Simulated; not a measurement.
## Monolayer ZrBr: surface electronic structure

Wanted: the bands by layer, the work function or ionisation potential, and valence spectra of monolayer ZrBr.

Main program and level: unnamed code; DFT, PBEsol, plane-wave PAW, default files, scalar-relativistic, in the first sound run; inputs show where later runs differ.

Report form: the programs' logs are mostly left out.

## (1) The starting structure

It takes space group C2/m (No. 12, monoclinic). Conventional cell: a = 6.109 Å, b = 3.543 Å, c = 10.037 Å, α = 90.00°, β = 105.62°, γ = 90.00°. Zr has 3 Br at 2.78 Å and 3 Zr at 3.10 Å nearest. Br has 3 Zr at 2.78 Å nearest. Farther neighbours and most contacts between anions are not listed.

## (2) The crystal that the slab is cut from

The crystal itself, as given and without relaxation, is the reference for what the surface changes.

The input, input.yaml:

```yaml
crystal:
  lattice:
    - [3.054612485, -1.77166012, 0.0]
    - [3.054612485, 1.77166012, 0.0]
    - [-2.7029504282, 0.0, 9.6659603873]
  atoms:
    - { symbol: Zr, position: [0.27940164, 0.27940164, 0.37932237] }
    - { symbol: Zr, position: [0.72059836, 0.72059836, 0.62067763] }
    - { symbol: Br, position: [0.85905967, 0.85905967, 0.18439608] }
    - { symbol: Br, position: [0.14094033, 0.14094033, 0.81560392] }
kpoints:
  mp_grid: { grid: [8, 8, 4] }
scf:
  occupations: { method: fermi_dirac, width: 0.05 }
  n_extra_bands: 4
hamiltonian:
  xc: pbesol
  pseudopotentials: { kind: paw }
output:
  forces: true
  stress: true
```

Started as:

```console
dft run input.yaml --threads 2 --pin off --max-ram 4096MiB --backend cpu --events-out ev --progress --plain --runs-dir out
```

It took 5.2 s on 2 threads of Arm Neoverse V2, shared host; peak memory 0.45 GiB.

Numbers from this step:

| Quantity | Value |
| --- | --- |
| free energy | -13734.3692 eV |
| energy at zero smearing | -13734.3663 eV |
| smearing term TS | 0.005673 eV |
| Fermi energy | 9.601 eV |
| symmetry operations | 4 |
| pressure | -2.624 GPa |

Forces of up to 0.28 eV/Å remain, so this geometry is not at rest at this level. At -2.6 GPa the cell is away from the equilibrium volume of this level: left free, it would shrink.

## (3) Relaxing the atoms

System of this step: ZrBr. The cell holds 4 atoms: 2 Br and 2 Zr. Its edges and angles: a = 3.531 Å, b = 3.531 Å, c = 21.101 Å, α = 90.0°, β = 90.0°, γ = 60.2°. It derives from ZrBr. How the cell was made: sheets cut from a layered crystal; 1 sheet. Regions: L1, 1 atom (1 Br); L2, 1 atom (1 Zr); L3, 1 atom (1 Zr); rest, 1 atom (1 Br). Vacuum lies along c.

Levels and vacuum steps follow bond lengths, so the atoms are relaxed first. A dispersion term is on.

The input, input.yaml:

```yaml
crystal:
  lattice:
    - [3.531209002, 0.0, 0.0]
    - [1.753472493, 3.065089106, 0.0]
    - [0.0, 0.0, 21.1012299776]
  atoms:
    - { symbol: Br, position: [0.780086543, 0.780086543, 0.644570482] }
    - { symbol: Zr, position: [0.44598728, 0.44598728, 0.555279488] }
    - { symbol: Zr, position: [0.111575186, 0.111575186, 0.444720512] }
    - { symbol: Br, position: [0.777475923, 0.777475923, 0.355429518] }
kpoints:
  mp_grid: { grid: [10, 10, 1] }
scf:
  occupations: { method: fermi_dirac, width: 0.05 }
  n_extra_bands: 8
hamiltonian:
  xc: pbesol
  pseudopotentials: { kind: paw }
  dispersion: d3bj
output:
  forces: true
  write_potential: true
  volumetric_format: []
relax:
  f_tol: 0.03
  max_steps: 45
```

Run time: 20 s. Hardware: 2 threads; peak memory 0.55 GiB.

The steps of the relaxation:

```tsv
step	energy less that of the first step (eV)	largest force component (eV/Å)
1	0.0000	0.3481
2	0.1604	1.6020
3	-0.0209	0.0363
4	-0.0211	0.0021
```

Relaxation step 2 was tried and not accepted.

The run keeps the 4 symmetry operations that it works with, so distortions that break them were not tested.

The atoms that moved most (Å):

```tsv
atom	dx	dy	dz	length
Br4	0.002	0.001	0.064	0.064
Br1	-0.002	-0.001	-0.064	0.064
Zr2	-0.001	-0.001	-0.016	0.016
Zr3	0.001	0.001	0.016	0.016
```

Final coordinates:

```xyz
4
Lattice="3.5312 0.0000 0.0000 1.7535 3.0651 0.0000 0.0000 0.0000 21.1012" Properties=species:S:1:pos:R:3
Br    4.1207    2.3900   13.5375
Zr    2.3559    1.3664   11.7011
Zr    0.5906    0.3425    9.4002
Br    4.1105    2.3841    7.5637
```

Numbers from this step:

| Quantity | Value |
| --- | --- |
| free energy | -13735.5264 eV |
| energy at zero smearing | -13735.5238 eV |
| smearing term TS | 0.005115 eV |
| Fermi energy | 2.472 eV |
| work function, upper face | 3.562 eV |
| work function, lower face | 3.562 eV |

The relaxation ends 5.3 meV an atom lower, with a largest force component of 0.0021 eV/Å.

## (4) Bands by layer

The main run: bands along the zone's path, the projected DOS and the planar potential.

The input, input.yaml:

```yaml
crystal:
  lattice:
    - [3.5312090017, 2.0e-10, 0.0]
    - [1.753472493, 3.0650891064, 0.0]
    - [0.0, 0.0, 21.1012299776]
  atoms:
    - { symbol: Br, position: [0.7797404019, 0.7797404019, 0.6415518987] }
    - { symbol: Zr, position: [0.445805338, 0.445805338, 0.5545199399] }
    - { symbol: Zr, position: [0.111757128, 0.111757128, 0.4454800601] }
    - { symbol: Br, position: [0.7778220641, 0.7778220641, 0.3584481013] }
kpoints:
  mp_grid: { grid: [12, 12, 1] }
scf:
  occupations: { method: fermi_dirac, width: 0.05 }
  n_extra_bands: 8
hamiltonian:
  xc: pbesol
  pseudopotentials: { kind: paw }
output:
  forces: true
  write_potential: true
  volumetric_format: []
  efg: { contact_densities: true }
  dos:
    projected: true
    de: 0.05
    e_range: [-30, 12]
    method: { smearing: { sigma: 0.15, scheme: gaussian } }
  eigenstates:
    kpoints:
      - [0.5, 0.0, 0.0]
      - [0.45833333, 0.0, 0.0]
      - [0.41666667, 0.0, 0.0]
      - [0.375, 0.0, 0.0]
      - [0.33333333, 0.0, 0.0]
      - [0.29166667, 0.0, 0.0]
      # [... 38 more points ...]
      - [0.04545455, -0.04545455, 0.0]
      - [0.02272727, -0.02272727, 0.0]
    e_range: [-8.0, 4.0]
    unfold:
      supercell_matrix: [[1, 0, 0], [0, 1, 0], [0, 0, 1]]
      layers:
        axis: 3
        edges: [0.165867, 0.427715, 0.572285, 0.572759, 0.834133]
```

The job ended after 16 s (2 threads; peak memory 0.62 GiB).

This step gave:

| Property | Result |
| --- | --- |
| free energy | -13734.3654 eV |
| energy at zero smearing | -13734.3625 eV |
| smearing term TS | 0.005712 eV |
| Fermi energy | 2.476 eV |
| zero of energy | Fermi level |
| share of occupied states in no projected shell | 0.0082 of the occupied states in the window |
| DOS at the Fermi level | 0.801 states/eV/cell |
| work function, upper face | 3.558 eV |
| work function, lower face | 3.558 eV |

A(k,E), total over k along the path and E. Zero: Fermi level.

Ten even steps from '0' (0.10 eV⁻¹) to '9' (4.33 eV⁻¹), each cell a mean:
```
265322333322364235457411332233
016433222233541001455521133322
002654566546510000122464234456
111256544675111111355558987654
233456788755433334421122455688
333334566433333332000000013456
111113322321011110000000001332
222231000123222222222221122100
543221111112234554444555421111
123443333344431112233334444333
222222333322222222111111112233
000000111000000000000000000011
000000121100000000000000000012
000124698531000000000000002479
334555645755533220000000145664
442114200341234554111112533410
432242000043234447865577434100
345762100137654333575675784110
113544433444521011149634644433
244101233210243223553443100123
430000000000013443100000000000
000000000000000000000000000000
```
Columns: k along the path (Å⁻¹) from 0 to 3.83 (not evenly spaced); rows upwards: E (eV) from -7.7 to 2.76.

A(k,E), top over k along the path and E. Zero: Fermi level.

Ten even steps from '0' (0.04 eV⁻¹) to '9' (1.96 eV⁻¹), each cell a mean:
```
021111222211121012112100111122
002111111111210000111100011111
000222222222200000011121111222
000122211222000000122223333221
111122233222111111100001122233
111111121111111110000000000112
000000000100000000000000000100
000000000000000000000000000000
110000000000001111100111100000
000111111111100000000000111111
000001111100000000000000000111
000000000000000000000000000000
000000111000000000000000000011
000124698531000000000000002479
334555645755543220000000145664
443114200341244554111112533410
432242000043233447865577434100
345761100137644333575775684100
113544333344521011159634634433
244101222100253223553453100122
430000000000013543210000000000
000000000000000000000000000000
```
Columns: k along the path (Å⁻¹) from 0 to 3.83 (not evenly spaced); rows upwards: E (eV) from -7.7 to 2.76.

A(k,E), middle over k along the path and E. Zero: Fermi level.

Ten even steps from '0' (0.02 eV⁻¹) to '9' (2.42 eV⁻¹), each cell a mean:
```
365422111123475236568511342111
027433222243651001467621144322
002765666557510000133475334566
111367655675211111355569988755
334567899865543334421123566799
333345688654333332100000124578
111124433431111111100000012443
333342111134333333344322233211
764321111122456666667777632111
234554433455542222444455665443
333333333333333333211111223333
000000011000000000000000000001
000000000000000000000000000000
000000111000000000000000000011
000000100100000000000000000010
000000000000000000000000000000
000000000000000011111111000000
011110000001110000000001111000
000111111111000000000000001111
000000111100000000000000000011
000000000000000000000000000000
000000000000000000000000000000
```
Columns: k along the path (Å⁻¹) from 0 to 3.83 (not evenly spaced); rows upwards: E (eV) from -7.7 to 2.76.

Peaks of A(k,E) at the labelled points: for each region the eleven nearest the zero at most, each over 6 % of that point's highest, and the highest may be left out; weight and spread sum the levels within three half widths or 0.3 eV, so near peaks share levels. Peaks of the spectral function, the first 40 of 84 rows:

```tsv
point	weight on	E (eV)	A (1/eV)	weight near the peak	rms spread of levels (eV)
S	total	-6.9	3.267	2	0.001
S	total	-5.36	3.381	2	0.015
S	total	-4.44	3.202	2	0.049
S	total	-2.18	1.779	1	0
S	total	-1.16	3.264	2	0.031
S	total	0.1	1.847	1	0
S	total	0.8	1.819	1	0
S	top	-6.9	1.541	0.947	0.001
S	top	-5.36	1.456	0.86	0.015
S	top	-4.44	1.502	0.949	0.049
S	top	-2.2	0.281	0.152	0
S	top	-1.16	0.398	0.234	0.03
S	top	0.1	0.404	0.226	0
S	top	0.8	0.322	0.172	0
S	middle	-5.36	0.462	0.276	0.015
S	middle	-2.18	1.211	0.692	0
S	middle	-1.16	2.458	1.526	0.031
S	middle	0.1	1.033	0.544	0
S	middle	0.8	1.167	0.651	0
Γ	total	-6.48	1.961	2	0.203
Γ	total	-6.1	1.977	2	0.203
Γ	total	-3.76	5.923	4	0.061
Γ	total	-2.28	1.945	2	0.287
Γ	total	-1.72	1.919	2	0.287
Γ	total	0.12	3.686	2	0.026
Γ	total	0.74	5.258	3	0.012
Γ	total	1.64	3.532	2	0.021
Γ	total	2.74	2.19	2	0.174
Γ	top	-6.46	0.725	0.778	0.203
Γ	top	-6.1	0.805	0.778	0.203
Γ	top	-3.74	2.69	1.83	0.061
Γ	top	-2.28	0.379	0.358	0.287
Γ	top	-1.72	0.366	0.358	0.287
Γ	top	0.12	0.511	0.253	0.026
Γ	top	0.74	0.997	0.574	0.011
Γ	top	1.64	0.707	0.392	0.021
Γ	top	2.72	0.872	0.774	0.172
Γ	middle	-6.48	0.507	0.439	0.196
Γ	middle	-6.12	0.362	0.439	0.196
Γ	middle	-3.76	0.538	0.335	0.06
```

The DOS has structure finer than the step of the table below, so its rows give means over 1 eV, whole bins alone (the curve runs from -29.8 to 2.73 eV). Peaks (eV: height): total -27.4: 22.0, -16.8: 8.11, -5.4: 8.98, 0.8: 7.69; Br 4p -6.5: 3.54, -5.4: 7.28, -4.5: 3.44, 0.8: 0.899; Zr 4d -2.0: 3.26, -1.1: 4.44, 0.8: 6.40, 2.2: 3.24; Zr 5s -17.2: 0.367, -5.5: 0.316, -2.0: 1.07, -1.1: 0.557; Zr 5p* -2.0: 0.190, -1.1: 0.387, 0.8: 0.265, 2.2: 0.243.

* holds the states left over by the projection beside any projected weight of its own. Table of DOS by E, zero at the Fermi level; means over each step; values in states/eV/cell:

```tsv
E (eV)	total	Br 4p	Zr 4d	Zr 5s	Zr 5p*	Br 4s	Zr 4p
-29	0	0	0	0	0	0	0
-28	5.19	0.0309	0.0329	0.0258	0	0.0138	5.09
-27	6.81	0.0241	0.0289	0.0205	0	0.00670	6.72
-26	0	0	0	0	0	0	0
-25	0	0	0	0	0	0	0
-24	0	0	0	0	0	0	0
-23	0	0	0	0	0	0	0
-22	0	0	0	0	0	0	0
-21	0	0	0	0	0	0	0
-20	0	0	0	0	0	0	0
-19	0	0	0	0	0	0	0
-18	0.0151	3.4e-5	2.1e-4	0.00224	1.5e-4	0.0124	0
-17	3.92	0.0171	0.219	0.213	0.0346	3.43	0
-16	0.0669	1.3e-4	0.00494	6.7e-4	4.9e-4	0.0606	0
-15	0	0	0	0	0	0	0
-14	0	0	0	0	0	0	0
-13	0	0	0	0	0	0	0
-12	0	0	0	0	0	0	0
-11	0	0	0	0	0	0	0
-10	0	0	0	0	0	0	0
-9	0	0	0	0	0	0	0
-8	0	0	0	0	0	0	0
-7	1.32	1.09	0.139	0.0740	0.0162	0.00410	0
-6	3.91	3.12	0.411	0.279	0.0469	0.0547	0
-5	4.56	3.75	0.573	0.118	0.0547	0.0606	0
-4	2.20	1.86	0.309	0.0125	0.0186	0.00270	0
-3	0.00632	0.00462	0.00109	4.6e-4	9.5e-5	5.8e-5	0
-2	2.86	0.347	1.95	0.458	0.0942	0.0156	0
-1	2.93	0.222	2.24	0.283	0.171	0.0163	0
0	1.31	0.0429	1.20	0.0131	0.0382	0.00850	0
1	4.64	0.496	3.89	0.0432	0.177	0.0338	0
2	3.15	0.250	2.63	0.0579	0.179	0.0353	0
```

Simulated valence spectra by photon energy, shown to 13 eV, since a deeper line would dwarf them at some energies; the 100 % can be that line's tail at the edge; this run's widths, added to any smearing of the DOS itself: Gaussian 0.2 eV, Lorentzian 0.1 eV plus 0.05 an eV of depth. Intensity against binding energy, zero at the Fermi level; values in % of the maximum within 13 eV:

```tsv
binding energy (eV)	150 eV	1486.7 eV	5950 eV
-1.0	1.18	0.929	0.858
-0.5	1.81	1.29	1.08
0.0	8.86	4.74	2.52
0.5	19.2	10.1	5.20
1.0	87.0	45.8	24.8
1.5	77.0	40.1	21.4
2.0	75.6	43.4	29.4
2.5	12.3	8.24	6.59
3.0	5.97	5.17	4.75
3.5	12.1	12.1	11.6
4.0	41.8	43.2	41.1
4.5	58.6	61.1	58.8
5.0	63.9	66.9	66.0
5.5	90.3	95.0	95.3
6.0	57.9	61.3	62.1
6.5	50.7	53.9	54.0
7.0	21.1	22.5	22.5
7.5	6.22	6.65	6.89
8.0	3.31	3.57	3.87
8.5	2.28	2.48	2.82
9.0	1.78	1.97	2.35
9.5	1.52	1.70	2.13
10.0	1.38	1.56	2.05
10.5	1.31	1.49	2.06
11.0	1.30	1.49	2.14
11.5	1.34	1.53	2.30
12.0	1.43	1.63	2.54
12.5	1.58	1.78	2.89
```

Maxima picked by a test of local sharpness, so broad peaks and shoulders can be missing; peaks within 0.45 eV of a curve's cut are left out. Valence peaks, by row:

```tsv
photon energy (eV)	binding energy (eV)	height (% of the maximum within 13 eV)	main shell	its share (%)
150	27.45	157.3	Zr 4p	99.01
150	16.85	65.34	Br 4s	91.61
150	5.4	95.29	Br 4p	76.35
150	4.5	58.86	Br 4p	77.16
150	1.9	80.64	Zr 4d	84.57
150	1.1	100	Zr 4d	89.87
1487	27.45	254	Zr 4p	99.51
1487	16.85	62.06	Br 4s	93.62
1487	5.4	100	Br 4p	87.38
1487	4.5	61.36	Br 4p	88.9
1487	1.95	45.3	Zr 4d	67.12
1487	1.1	52.57	Zr 4d	78.2
5950	27.45	316.3	Zr 4p	99.5
5950	16.85	132.8	Br 4s	97.06
5950	5.4	100	Br 4p	88.22
5950	4.5	59.07	Br 4p	93.24
5950	2	29.95	Br 4p	36.28
5950	1.1	28.5	Zr 4d	44.91
```

From the Fermi level. Table of planar mean, electrostatic potential by z:

z (Å), planar mean, electrostatic potential (eV) and a bar from the least value:
```
      0.0        3.6 ##############################
      0.5        3.6 ##############################
      1.0        3.6 ##############################
      1.5        3.6 ##############################
      2.0        3.6 ##############################
      2.5        3.6 ##############################
      3.0        3.6 ##############################
      3.5        3.6 ##############################
      4.0        3.6 ##############################
      4.5        3.6 ##############################
      5.0        3.5 ##############################
      5.5        3.5 ##############################
      6.0        3.2 #############################
      6.5        1.8 ###########################
      7.0       -5.2 ###############
      7.5      -12.6 ###
      8.0       -9.4 #########
      8.5       -4.5 #################
      9.0      -11.6 #####
      9.5      -14.5 
     10.0       -6.9 #############
     10.5       -1.2 ######################
     11.0       -4.9 ################
     11.5      -13.6 ##
     12.0      -13.1 ##
     12.5       -5.4 ###############
     13.0       -7.8 ###########
     13.5      -12.8 ###
     14.0       -7.3 ############
     14.5        1.3 ##########################
     15.0        3.1 #############################
     15.5        3.5 ##############################
     16.0        3.5 ##############################
     16.5        3.6 ##############################
     17.0        3.6 ##############################
     17.5        3.6 ##############################
     18.0        3.6 ##############################
     18.5        3.6 ##############################
     19.0        3.6 ##############################
     19.5        3.6 ##############################
     20.0        3.6 ##############################
     20.5        3.6 ##############################
```

Shapes are the site's partial DOS without matrix elements, which overweights lines from ligand s bands. The intensity by emission energy less the core level's binding energy, zero at the Fermi level; read off at these points; values in % of the unpolarised maximum:

```tsv
emission energy less the core level's binding energy (eV)	Br K-beta valence	Br K-beta valence, E along x	Br K-beta valence, E along y	Br K-beta valence, E along z	Br L3-N1	Zr L-beta2
-29.0	0.786	0.743	0.743	0.871	0.879	0.698
-28.0	0.975	0.914	0.915	1.10	1.22	1.09
-27.0	1.01	0.957	0.958	1.12	1.34	1.10
-26.0	0.916	0.881	0.881	0.986	1.35	0.756
-25.0	0.857	0.836	0.836	0.898	1.56	0.570
-24.0	0.861	0.849	0.849	0.885	1.96	0.515
-23.0	0.910	0.903	0.903	0.924	2.60	0.529
-22.0	0.993	0.990	0.990	0.999	3.66	0.594
-21.0	1.11	1.11	1.11	1.11	5.55	0.724
-20.0	1.26	1.27	1.27	1.25	9.35	0.970
-19.0	1.46	1.48	1.48	1.43	18.6	1.50
-18.0	1.74	1.78	1.78	1.67	46.5	2.77
-17.0	2.07	2.12	2.12	1.97	98.6	4.71
-16.0	2.39	2.43	2.43	2.32	58.1	3.61
-15.0	2.81	2.83	2.83	2.78	22.2	2.11
-14.0	3.44	3.46	3.46	3.42	10.7	1.61
-13.0	4.36	4.38	4.38	4.33	6.17	1.55
-12.0	5.74	5.77	5.77	5.69	4.01	1.70
-11.0	7.92	7.98	7.98	7.81	2.83	2.07
-10.0	11.6	11.8	11.8	11.3	2.15	2.73
-9.0	18.6	18.9	18.9	17.8	1.76	3.98
-8.0	33.0	33.9	33.9	31.0	1.66	6.80
-7.0	61.2	61.7	61.7	60.1	2.20	14.1
-6.0	92.3	85.0	85.2	107	4.11	24.7
-5.5	99.6	90.4	90.6	118	4.79	28.7
-5.4	99.9	91.1	91.4	117	4.75	29.2
-5.0	97.5	92.7	93.0	107	3.88	29.8
-4.0	72.1	78.2	78.0	60.3	1.70	28.4
-3.0	42.6	46.2	46.0	35.6	1.18	37.1
-2.0	27.7	28.1	28.0	27.1	1.56	84.0
-1.0	18.9	18.7	18.6	19.3	1.46	90.4
0.0	11.8	11.8	11.8	11.9	0.713	38.7
1.0	7.71	7.74	7.73	7.66	0.456	15.3
```

Sums over each group's atoms; left-over states aren't shared out by site. Site centres, by row:

```tsv
group	element	shell	occupied states	centre of occupied part (eV)	centre up to the window's top (eV)
layer 1	Br	4s	1.84	-16.44	-16.02
layer 1	Br	4p	5.238	-5.302	-4.823
layer 2	Zr	5s	0.7453	-6.047	-5.39
layer 2	Zr	4p	5.907	-27.48	-27.48
layer 2	Zr	4d	3.051	-3.151	-0.593
layer 3	Zr	5s	0.7453	-6.047	-5.39
layer 3	Zr	4p	5.907	-27.48	-27.48
layer 3	Zr	4d	3.051	-3.151	-0.593
other layers	Br	4s	1.84	-16.44	-16.02
other layers	Br	4p	5.238	-5.302	-4.823
```

Window up to 2.7 eV. Shell moments, by row:

```tsv
element	shell	occupied states an atom	centre of occupied part (eV)	rms width of occupied part (eV)	centre up to the window's top (eV)	rms width up to the window's top (eV)
Br	4s	1.84	-16.44	2.618	-16.02	3.74
Br	4p	5.238	-5.302	2.06	-4.823	2.627
Zr	5s	0.7453	-6.047	6.466	-5.39	6.555
Zr	4p	5.907	-27.48	0.223	-27.48	0.223
Zr	5p*	0.2203	-3.896	4.297	-1.099	4.104
Zr	4d	3.051	-3.151	4.064	-0.593	3.506
```

Broadened DOS, unweighted empty DOS against E, zero at the Fermi level; read off at these points:

```tsv
E (eV)	broadened DOS, unweighted empty DOS (states/eV/cell)
-0.93	8.2e-6
-0.82	6.4e-5
-0.72	4.0e-4
-0.62	0.00206
-0.53	0.00872
-0.42	0.0305
-0.33	0.0887
-0.23	0.217
-0.12	0.450
-0.03	0.804
0.07	1.26
0.17	1.78
0.28	2.33
0.38	2.94
0.47	3.63
0.57	4.37
0.68	5.04
0.78	5.45
0.88	5.48
0.97	5.16
1.07	4.65
1.18	4.13
1.27	3.71
1.38	3.45
1.48	3.33
1.57	3.29
1.68	3.28
1.77	3.25
1.88	3.22
1.98	3.20
2.08	3.18
```

The spectra weight each projected shell by its atomic cross section (Dirac–Hartree–Slater) and angular factor, for unpolarised light with the analyser at 54.7° from the beam. Broadening, on top of any smearing of the DOS itself: a Gaussian of 0.2 eV and a Lorentzian of 0.1 eV plus 0.05 times the binding energy (full widths), Fermi edge at 77 K. Each atom is damped by exp[−depth/(λ cos θ)], θ = 0° from the normal, λ from the universal curve. Curves are cut 10 eV under the photon energy, above any shell that the free atom's threshold puts out of reach, or at the lower edge of the window: 29.8 eV at 150 eV, 29.8 eV at 1486.7 eV and 29.8 eV at 5950 eV. A star in tables and legends marks shells that hold the states left over by the projection (0.8 % of the filled ones), a stand-in for orbitals that the files don't project on. Dipole terms alone, which is rough above 3 keV; no background, satellites or final-state effects.

Share of each shell in the spectrum's area (%), by photon energy:

```tsv
shell	150 eV	1486.7 eV	5950 eV
Br 4s	13.2	10.7	19.3
Br 4p	21.3	21.4	17.5
Zr 4p	43.5	59.1	59.6
Zr 4d	20.9	8.0	2.0
```

Cross sections used, in Mb an electron:

```tsv
shell	150 eV	1486.7 eV	5950 eV
Br 4s	0.046	0.0013	7.8e-5
Br 4p	0.026	8.7e-4	2.4e-5
Zr 4p	0.056	0.0024	8.2e-5
Zr 4d	0.047	5.6e-4	4.9e-6
```

(Part 1 of 2 ends here.)

[Logs are printed without paths, hosts, clocks, repeated set-up lines and the standing remarks that a program may print on its own settings, such as how far it seeks lower states.]

[Hosts, paths, dates, database ids (printed as entryN), source tags and the programs' standing remarks are cut or masked in the printed files.]

[Maps of the electrostatic potential energy from the program leave out the sawtooth potential of an applied field or a dipole correction, so their vacuum need not be flat; work functions include it.]
